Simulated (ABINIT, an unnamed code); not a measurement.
# Dysprosium (P6_3/mmc): electron-phonon coupling, part 6 of 6

Aim: phonons of metallic Dysprosium (P6_3/mmc) and how strongly they couple to the electrons.

ABINIT 10.8.3; DFT PBE, scalar-relativistic, plane waves, PseudoDojo norm-conserving, 4f in core pseudopotentials.

So far, electron-phonon coupling constant: step 10 (electron-phonon sums) 0.821; step 11 (integration Gaussian, broadening 0.005 Ha) 0.670; step 12 (integration Gaussian, broadening 0.01 Ha) 0.521. Also logarithmic mean frequency weighted by the coupling (K): step 10 100; step 11 99.4; step 12 100.

### 14. Cross-check with the unnamed code

A second program on the same cell, potentials, cutoff and meshes tests the implementation of the phonon response, not its convergence. Its couplings are summed in its own way.

This step: DFT PBE, scalar-relativistic, plane waves, norm-conserving pseudopotentials, 4f in core (unnamed code).

input.yaml

```yaml
crystal:
  lattice:
    - [3.6022165583, 0.0, 0.0]
    - [-1.8011082792, 3.1196110495, 0.0]
    - [0.0, 0.0, 5.6384606336]
  atoms:
    - { symbol: Dy, position: [0.3333333333, 0.6666666667, 0.25] }
    - { symbol: Dy, position: [0.6666666667, 0.3333333333, 0.75] }
kpoints:
  mp_grid: { grid: [12, 12, 6] }
hamiltonian:
  xc: pbe
  pseudopotentials:
    kind: nc
    paw: { Dy: "pseudopotentials/pbe/nc/lanthanide_3plus/Dy.nc.paw" }
    accuracy: standard
scf:
  occupations: { method: gaussian, width: 0.27211 }
output:
  eigenvalues: true
basis:
  ecutwfc: 517.016
phonons:
  method: dfpt
  qmesh: [4, 4, 2]
  temperatures: { t_max: 1000, t_step: 50 }
  qpath:
    path:
      - [[0.0, 0.0, 0.0], [0.5, 0.0, 0.0], [0.33333333, 0.33333333, 0.0], [0.0, 0.0, 0.0], [0.0, 0.0, 0.5], [0.5, 0.0, 0.5], [0.33333333, 0.33333333, 0.5], [0.0, 0.0, 0.5]]
      - [[0.5, 0.0, 0.5], [0.5, 0.0, 0.0]]
      - [[0.33333333, 0.33333333, 0.5], [0.33333333, 0.33333333, 0.0]]
    npoints: 10
  electrical_resistivity: { temperatures: [77, 300], mesh: [24, 24, 12] }
```

Command:

```
> dft run input.yaml --threads 16 --pin off --max-ram 32768MiB --backend cpu --events-out ev --progress --plain --runs-dir out
```

Numbers of over 12 decimals in the logs are rounded to 6 here.

The program printed:

```text
Warning: basis.ecutwfc = 517.016 eV is below the records' recommended 625.861884 eV, and the density's cutoff is lower with it unless basis.ecutrho_ratio is high enough to keep the records' density cutoff: compare with a run at a higher cutoff
Engine: dft, aarch64-unknown-linux-gnu
Pseudopotentials: kind: nc
Pseudopotential: Dy, nc, valence charge 11, recommended cutoff 625.861884 eV (normal), <dir>
Functional definition: PBE
  parameter kappa = 0.804
  parameter beta = 0.066725
  exchange = pbe_x(kappa = kappa, mu = beta*pi^2/3)
  correlation = pbe_c(beta = beta)
Crystal: 2 atoms, lattice volume = 63.362 Å³
Basis set: ecut = 517.016 eV, 1701 PW (Γ), exchange–correlation on 54×54×96 points (8 copies of the dense FFT grid, shifted against one another)
Bands: 15, of which v1, the nominal top of the filled ones, is band 11 counted from 1 (10 counted from 0)
Symmetry: 24 space group operations
k-points: 76 of 864
Non-local potential: Dy, projectors of the file, l = 0: 2, l = 1: 2, l = 2: 2, l = 3: 1
Initial density: superposition of atomic densities (chi_scale 0.1, normalization cell)
Initial wavefunctions: pseudopotential atomic-orbital guess
Functional: x = pbe(κ = 0.804, μ = 0.219515), c = pbe(β = 0.066725)
SCF iter   1: F=—  HF=-2362.301384 eV  |F-HF|=—  |Δ(HF+E_count)|=         —  Δρ=1.24e-2  dr2=1.33e-1  ethr=3.10e-3  ⟨swp⟩=4.8  Hψ=5325  notcnv=0
preconditioner: auto → Kerker (q_TF=auto, 2.287 Å⁻¹)  [metal: Δε(μ)=0.017 eV  Ē_g=2.812 eV  σ=0.272 eV  W_gap=0.03  n_scr=10 (ndim 8)  ℏωp=11.4 eV  f_vac=0.000  D(μ)=3.44/eV (n_scr^D=34)]
SCF iter   2: F=—  HF=-2362.280772 eV  |F-HF|=—  |Δ(HF+E_count)|=   2.06e-2  Δρ=8.05e-3  dr2=5.86e-2  ethr=6.06e-4  ⟨swp⟩=2.1  Hψ=2469  notcnv=0
SCF iter   3: F=—  HF=-2362.270738 eV  |F-HF|=—  |Δ(HF+E_count)|=   1.00e-2  Δρ=1.48e-3  dr2=8.09e-4  ethr=2.66e-4  ⟨swp⟩=2.6  Hψ=2259  notcnv=0
SCF iter   4: F=—  HF=-2362.270429 eV  |F-HF|=—  |Δ(HF+E_count)|=   3.08e-4  Δρ=3.98e-4  dr2=8.95e-5  ethr=3.68e-6  ⟨swp⟩=3.1  Hψ=2535  notcnv=0
SCF iter   5: F=—  HF=-2362.270387 eV  |F-HF|=—  |Δ(HF+E_count)|=   4.20e-5  Δρ=5.49e-5  dr2=1.42e-6  ethr=4.07e-7  ⟨swp⟩=3.3  Hψ=2543  notcnv=0
SCF iter   6: F=—  HF=-2362.270387 eV  |F-HF|=—  |Δ(HF+E_count)|=   1.49e-8  Δρ=6.41e-6  dr2=2.42e-8  ethr=6.46e-9  ⟨swp⟩=3.1  Hψ=2393  notcnv=0
SCF iter   7: F=—  HF=-2362.270387 eV  |F-HF|=—  |Δ(HF+E_count)|=  9.78e-10  Δρ=9.72e-7  dr2=7.17e-10  ethr=1.10e-10  ⟨swp⟩=2.9  Hψ=2140  notcnv=0
SCF iter   8: F=—  HF=-2362.270387 eV  |F-HF|=—  |Δ(HF+E_count)|=  5.73e-11  Δρ=1.66e-7  dr2=1.42e-11  ethr=3.26e-12  ⟨swp⟩=3.3  Hψ=2254  notcnv=0
SCF iter   9: F=-2362.270387 eV  HF=-2362.270387 eV  |F-HF|=4.55e-13  |Δ(HF+E_count)|=  3.32e-11  Δρ=2.40e-8  dr2=4.60e-13  ethr=1.00e-12  ⟨swp⟩=11.3  Hψ=7950  notcnv=0
SCF 1 converged in 9 iterations: F = -2362.270387 eV  dr2 = 4.60e-13
NSCF: frozen V_eff on 76 k-points
NSCF: frozen V_eff on 172 k-points
DFPT response loops at q = (0, 0, 0) (fractional): preconditioner auto → Kerker (q_TF=auto, 2.287 Å⁻¹) (partly filled bands, converged f_vac=0.000); β = 1.00, the filter's whole step (`scf.mixing.beta` (0.50) is not read by the response loops under this deck's `scf.mixing.preconditioner`; to damp them name `kerker` or `kerker_dos`, under which they read `scf.mixing.beta`, and type it under 1.00, their step now; both keys bind the ground state too); Broyden in place of MSR1
NSCF: frozen V_eff on 344 k-points
DFPT response loops at q = (0, 0, -0.5) (fractional): mixed as the last ones told, above
NSCF: frozen V_eff on 624 k-points
DFPT response loops at q = (0, 0.25, 0) (fractional): mixed as the last ones told, above
NSCF: frozen V_eff on 624 k-points
DFPT response loops at q = (0, 0.25, -0.5) (fractional): mixed as the last ones told, above
NSCF: frozen V_eff on 344 k-points
DFPT response loops at q = (0, -0.5, 0) (fractional): mixed as the last ones told, above
NSCF: frozen V_eff on 344 k-points
DFPT response loops at q = (0, -0.5, -0.5) (fractional): mixed as the last ones told, above
NSCF: frozen V_eff on 1152 k-points
DFPT response loops at q = (0.25, 0.25, 0) (fractional): mixed as the last ones told, above
NSCF: frozen V_eff on 1152 k-points
DFPT response loops at q = (0.25, 0.25, -0.5) (fractional): mixed as the last ones told, above
SCF iter   1: F=—  HF=-2362.301384 eV  |F-HF|=—  |Δ(HF+E_count)|=         —  Δρ=1.24e-2  dr2=1.33e-1  ethr=3.10e-3  ⟨swp⟩=4.8  Hψ=5325  notcnv=0
SCF iter   2: F=—  HF=-2362.280772 eV  |F-HF|=—  |Δ(HF+E_count)|=   2.06e-2  Δρ=8.05e-3  dr2=5.86e-2  ethr=6.06e-4  ⟨swp⟩=2.1  Hψ=2469  notcnv=0
SCF iter   3: F=—  HF=-2362.270738 eV  |F-HF|=—  |Δ(HF+E_count)|=   1.00e-2  Δρ=1.48e-3  dr2=8.09e-4  ethr=2.66e-4  ⟨swp⟩=2.6  Hψ=2259  notcnv=0
SCF iter   4: F=—  HF=-2362.270429 eV  |F-HF|=—  |Δ(HF+E_count)|=   3.08e-4  Δρ=3.98e-4  dr2=8.95e-5  ethr=3.68e-6  ⟨swp⟩=3.1  Hψ=2535  notcnv=0
SCF iter   5: F=—  HF=-2362.270387 eV  |F-HF|=—  |Δ(HF+E_count)|=   4.20e-5  Δρ=5.49e-5  dr2=1.42e-6  ethr=4.07e-7  ⟨swp⟩=3.3  Hψ=2543  notcnv=0
SCF iter   6: F=—  HF=-2362.270387 eV  |F-HF|=—  |Δ(HF+E_count)|=   1.49e-8  Δρ=6.41e-6  dr2=2.42e-8  ethr=6.46e-9  ⟨swp⟩=3.1  Hψ=2393  notcnv=0
SCF iter   7: F=—  HF=-2362.270387 eV  |F-HF|=—  |Δ(HF+E_count)|=  9.78e-10  Δρ=9.72e-7  dr2=7.17e-10  ethr=1.10e-10  ⟨swp⟩=2.9  Hψ=2140  notcnv=0
SCF iter   8: F=—  HF=-2362.270387 eV  |F-HF|=—  |Δ(HF+E_count)|=  5.73e-11  Δρ=1.66e-7  dr2=1.42e-11  ethr=3.26e-12  ⟨swp⟩=3.3  Hψ=2254  notcnv=0
SCF iter   9: F=-2362.270387 eV  HF=-2362.270387 eV  |F-HF|=0.00e0  |Δ(HF+E_count)|=  6.37e-11  Δρ=2.43e-8  dr2=4.64e-13  ethr=1.00e-12  ⟨swp⟩=3.7  Hψ=3055  notcnv=0
SCF 2 converged in 9 iterations: F = -2362.270387 eV  dr2 = 4.64e-13
NSCF: frozen V_eff on 76 k-points
NSCF: frozen V_eff on 76 k-points
[...]
SCF converged after 9 iterations
Free energy (F): -2362.270387 eV
Harris-Foulkes:  -2362.270387 eV  (|F-HF|=4.55e-13)
Internal energy: -2362.141713 eV  (E = F + TS)
E sigma→0 (E₀):  -2362.206050 eV
Entropy (-TS):   -0.128674 eV (-64.337 meV/atom)
Fermi energy:    10.228891 eV
--- Per-component energies (eV) ---
  E_band       = -252.007568
  E_kinetic    = 574.392167
  E_local      = -1125.937844  (includes V_loc(G=0)·N_el)
  E_nonlocal   = 47.667015
  E_hartree    = 326.085758
  E_xc         = -594.409980
  E_vxc        = -400.300417  (∫ρ·V_xc dr)
  E_ewald      = -1589.938829
  E_smearing   = -0.128674  (= −TS)
  E_closure    = 0.000000  (closes the sum)
  Σ components = -2362.270387   (vs F -2362.270387, Δ=0.00e0)
--- Band table (eV; the first three rows and the last of 76) ---
  k-point 0: bands = [... 7 lower, -12.7008, 5.1291, 8.0729, 11.4872, 12.0442, 12.0442, 12.4151, 12.7491]
  k-point 1: bands = [... 7 lower, -12.7500, 5.3334, 7.9592, 11.2522, 11.9364, 11.9364, 12.2180, 12.5729]
  k-point 2: bands = [... 7 lower, -12.7703, 5.9061, 7.5036, 11.0211, 11.7350, 11.8502, 11.8502, 12.2264]
  k-point 75: bands = [... 7 lower, -12.8236, 9.6621, 9.6621, 9.8408, 9.8408, 10.7917, 10.7917, 13.2000]
--- Phonons (Γ-DFPT): 2 representative perturbations + reference (Σ response iterations 8) ---
  ASR residual: 4.252e-6 → 0.000e0 eV/Å²; symmetrization residual: 1.442e-10 eV/Å²
  ASR residual per site (eV/Å²): 4.25e-6 4.25e-6
  Γ frequencies (cm⁻¹): 0.00 0.00 0.00 63.24 63.24 107.24
--- Phonons (arbitrary-q DFPT): 8 irreducible q on the 4×4×2 mesh ---
  q = [0.0000, 0.0000, 0.0000] (star 1, of the zone-centre solve; hermiticity 4.19e-11, symmetrization 2.10e-11): -0.00 -0.00 0.00 63.24 63.24 107.24
  q = [0.0000, 0.0000, -0.5000] (star 1, 2 solved perturbations in 248 linear systems a pass and spin channel, the states on 172 of 864 k-point pairs; hermiticity 4.17e-9, symmetrization 2.09e-9): 46.30 46.30 46.30 46.30 81.50 81.50
  q = [0.0000, 0.2500, 0.0000] (star 6, 3 solved perturbations on 312 of 864 k-point pairs; hermiticity 1.97e-8, symmetrization 3.72e-10): 41.18 42.33 68.58 77.78 86.46 107.43
  q = [0.0000, 0.2500, -0.5000] (star 6, 3 solved perturbations on 312 of 864 k-point pairs; hermiticity 2.09e-8, symmetrization 2.65e-10): 62.23 62.23 62.84 62.84 93.63 93.63
  q = [0.0000, -0.5000, 0.0000] (star 3, 3 solved perturbations on 172 of 864 k-point pairs; hermiticity 6.91e-9, symmetrization 2.88e-10): 54.53 63.34 88.57 98.85 99.76 100.44
  q = [0.0000, -0.5000, -0.5000] (star 3, 3 solved perturbations on 172 of 864 k-point pairs; hermiticity 7.91e-9, symmetrization 2.77e-10): 66.01 66.01 74.92 74.92 100.33 100.33
  q = [0.2500, 0.2500, 0.0000] (star 6, 2 solved perturbations in 888 linear systems a pass and spin channel, the states on 576 of 864 k-point pairs; hermiticity 1.53e-8, symmetrization 2.44e-14): 65.14 69.60 75.40 94.49 94.59 98.73
  q = [0.2500, 0.2500, -0.5000] (star 6, 2 solved perturbations in 888 linear systems a pass and spin channel, the states on 576 of 864 k-point pairs; hermiticity 1.32e-8, symmetrization 9.40e-13): 51.91 51.91 88.45 88.45 101.73 101.73
  sum rule: each row above includes the acoustic sum rule's correction from the zone centre's row sums; it moved no ω² by more than (0.08 cm⁻¹)²
  mesh force constants: q→R imaginary residual 2.51e-18; ASR residual 4.252e-6 → 0.000e0 eV/Å²; symmetrization residual 2.220e-15 eV/Å²
  interpolated dispersion: 93 rows × 6 modes
  density of states and harmonic sums: on the 20×20×12 q-mesh, interpolated from the force constants of a 4×4×2 supercell (no non-analytic term)
  largest difference from the sums on the solved wave vectors: F 2.93e-2 eV, S 3.73e-5 and C_V 8.02e-6 eV/K
  zero-point energy: 0.028384 eV/cell   skipped modes (ω ≤ 0): 3   left out of the sums: 1.04e-4 of the cell's modes: C_V's classical limit lies that fraction below 3 k_B per atom; for a crystal, a wire or a layer, F and S can be off by more, and a phonons.interpolated_qmesh denser along its periods is the remedy for the sampling
--- Electrical resistivity: potentials and phonons of a 4×4×2 supercell ---
  scattering by harmonic phonons alone, with no dipole-dipole term; scattering by other electrons, impurities, surfaces and spin disorder is left out, and so is spin–orbit coupling
  the resistivity is that of a variational response, whose dependence on the energy is improved iteratively
  at the Fermi level of each mesh (of a tensor a third of its trace):
           mesh   spin    states/(eV spin)  plasma energy (eV)         λ      λ_tr    ħω_log (meV)
       24×24×12                     1.8794              4.3026    0.7424    0.8049           8.162
        12×12×6                     1.8368              4.2108    0.7186    0.7725           8.256
          6×6×3                     1.5888              3.7156    0.6168    0.7041           8.402
  resistivity on the deck's mesh, µΩ·cm:
     T (K)       trace/3  mesh converged            xx            yy            zz    lowest order   relaxation time
     77.00      1.2407e1              no      1.4888e1      1.4888e1      7.4462e0        1.2901e1          1.1949e1
    300.00      5.6251e1              no      6.7328e1      6.7328e1      3.4096e1        5.8041e1          5.4085e1
  mean free path at 77 K (of a tensor a third of its trace): 9.84 nm by what each carries, 8.71 by the Fermi surface alone
  Hall coefficient in a weak field at 77 K (a third of the trace): -1.176e-10 m³/C (as a tensor it moves by 13.6 % between the two finest meshes); by each state's relaxation time: -1.129e-10 m³/C; by a constant relaxation time: -1.017e-10 m³/C
  mean free path at 300 K (of a tensor a third of its trace): 2.15 nm by what each carries, 1.92 by the Fermi surface alone
  Hall coefficient in a weak field at 300 K (a third of the trace): -1.127e-10 m³/C (as a tensor it moves by 13.2 % between the two finest meshes); by each state's relaxation time: -1.087e-10 m³/C; by a constant relaxation time: -1.009e-10 m³/C
  the resistivity times a path that all electrons share, by the Fermi surface of the deck's mesh alone (a third of the trace): 1.089e-15 Ω·m²
  not converged in the mesh (λ; λ_tr; the resistivity at 77 K by 11.35 %; the resistivity at 300 K by 10.78 %): between neighbouring meshes, the two finest first, λ moves by 3.21 % and 14.17 %, λ_tr by 4.08 % and 10.41 % and the resistivity by up to 11.35 % and 36.39 %; an estimate, no bound, puts it up to 2.4e-7 % above the Boltzmann equation's exact value after up to 4 iterations (at most 30 are made, fewer where the estimate is under 1.0e-6 % of each spin channel's own resistivity)
  vibrations of 32 cells: unjudged by the run; compare a larger repeat
  the changes of the potential over all sites missed a rigid shift's by 0.00 % (the site terms' by 0.00 %)
  at the force constants' own smearing the fine mesh and the k-points of their solves give squared frequencies that differ by 0.8 % of the larger at the most, at (0, 0, 0)
```

Run time: 3.4 min. Hardware: 16 threads of Arm Neoverse V1, shared host; peak memory 4.5 GiB; 52 min of CPU time.

Numbers from this step:

| Item | Value |
| --- | --- |
| sum-rule residual before enforcement | 4.25e-6 eV/Å² |
| mean frequency | 76.3 cm⁻¹ |
| Debye temperature (second moment) | 147 K |
| logarithmic mean frequency | 73 cm⁻¹ |
| electron-phonon coupling constant | 0.7424 |
| logarithmic mean frequency weighted by the coupling | 94.7 K |
| highest optical zone-centre mode (no LO-TO term) | 107.2 cm⁻¹ |
| zero-point energy per atom | 14.19 meV |
| heat capacity at 300 K | 24.64 J/(mol atoms K) |
| vibrational entropy at 300 K | 51.25 J/(mol atoms K) |

The alpha^2 F has structure finer than the step of the table below, so its rows give means over 0.5 meV, whole bins alone (the curve runs from 0.026 to 13.4 meV). Peaks (meV: height): 6.43: 0.623, 9.79: 0.495, 12.00: 0.751, 12.57: 0.765.

The alpha^2 F by phonon energy; means over each step:

phonon energy (meV), alpha^2 F and a bar:
```
      0.5      0.000 
      1.0      0.000 
      1.5      0.002 
      2.0      0.004 
      2.5      0.007 
      3.0      0.012 #
      3.5      0.020 #
      4.0      0.030 #
      4.5      0.044 ##
      5.0      0.064 ###
      5.5      0.094 ####
      6.0      0.219 ###########
      6.5      0.593 ############################
      7.0      0.564 ###########################
      7.5      0.449 ######################
      8.0      0.395 ###################
      8.5      0.317 ###############
      9.0      0.354 #################
      9.5      0.404 ###################
     10.0      0.398 ###################
     10.5      0.334 ################
     11.0      0.335 ################
     11.5      0.330 ################
     12.0      0.484 #######################
     12.5      0.625 ##############################
     13.0      0.246 ############
```

### 15. The two compared: ABINIT PseudoDojo and the unnamed code, PseudoDojo

Worked out from the results:

```
root-mean-square difference             : 0.01 cm⁻¹
largest difference                      : 0.03 cm⁻¹
root-mean-square difference on the path : 0 cm⁻¹
largest difference on the path          : 0.1 cm⁻¹
```

The two runs side by side. Further quantities:

```tsv
quantity	ABINIT PseudoDojo	unnamed code, PseudoDojo
λ	0.8208	0.742
ω_log (K)	100.3	94.7
```

The interpolated bands of the two lie on top of each other.

At the solved wavevectors the largest difference (acoustic modes at Γ apart) is 0.03 % of the highest mode; λ differs by 11 %.

### 16. Summary of results

```
space group after relaxation                                       : P6_3/mmc
volume per atom                                                    : 31.7 Å³
highest optical zone-centre mode (no LO-TO term)                   : 107.3 cm⁻¹
lowest optical zone-centre mode                                    : 63.2 cm⁻¹
q mesh                                                             : 4×4×2
lowest mode on the q mesh (acoustic ones at the zone centre apart) : 41.2 cm⁻¹
zero-point energy per atom                                         : 14.2 meV
heat capacity at 300 K                                             : 24.6 J/(mol atoms K)
vibrational entropy at 300 K                                       : 51.2 J/(mol atoms K)
electron-phonon coupling constant                                  : 0.821
logarithmic mean frequency weighted by the coupling                : 100.3 K
density of states at the Fermi level                               : 3.88 states/eV/cell
imaginary modes on the q mesh                                      : none
largest difference from the unnamed code, PseudoDojo                         : 0.03 cm⁻¹
```

What this shows: These meshes don't fix the electron-phonon coupling of Dysprosium (P6_3/mmc): λ on the q mesh runs from 0.52 to 0.82 with the way of summing. Dysprosium (P6_3/mmc) is dynamically stable on the 4×4×2 mesh; its spectrum reaches 108 cm⁻¹. At the PBE level the optical modes of Dysprosium (P6_3/mmc) at the zone centre run from 63 to 107 cm⁻¹. The base run prints -1.7 GPa, mostly the error of a finite basis; the relaxation, with a smoothed and higher cutoff, had brought the cell to rest. An error of this size shows a cutoff that is short for these files. λ is 0.82 by tetrahedra on the dense mesh and 0.74 by the unnamed code's sums without a broadening; neither is converged in the meshes. ABINIT PseudoDojo and the unnamed code, PseudoDojo agree to 0.03 cm⁻¹ (0.03 % of the highest mode compared) on all solved modes but the acoustic ones at Γ. These are harmonic frequencies at zero temperature: anharmonic shifts and linewidths and thermal expansion are left out. Spin-orbit coupling is left out, which can matter for the heavy elements here. In a metal the frequencies hang on the k mesh and the smearing, most of all near Kohn anomalies. The 4f electrons are frozen in the core as for a trivalent ion, so their moments and any magnetic order are left out. The unnamed code warns that the cutoff lies 17 % under the one recommended for these files; agreement at one cutoff is not convergence.

[Host names and launcher messages were left out of these logs when they were recorded.]

[Logs are printed without paths, hosts, clocks, repeated set-up lines and the standing remarks that a program may print on its own settings, such as how far it seeks lower states.]

[Hosts, paths, dates, database ids (printed as entryN), source tags and the programs' standing remarks are cut or masked in the printed files.]
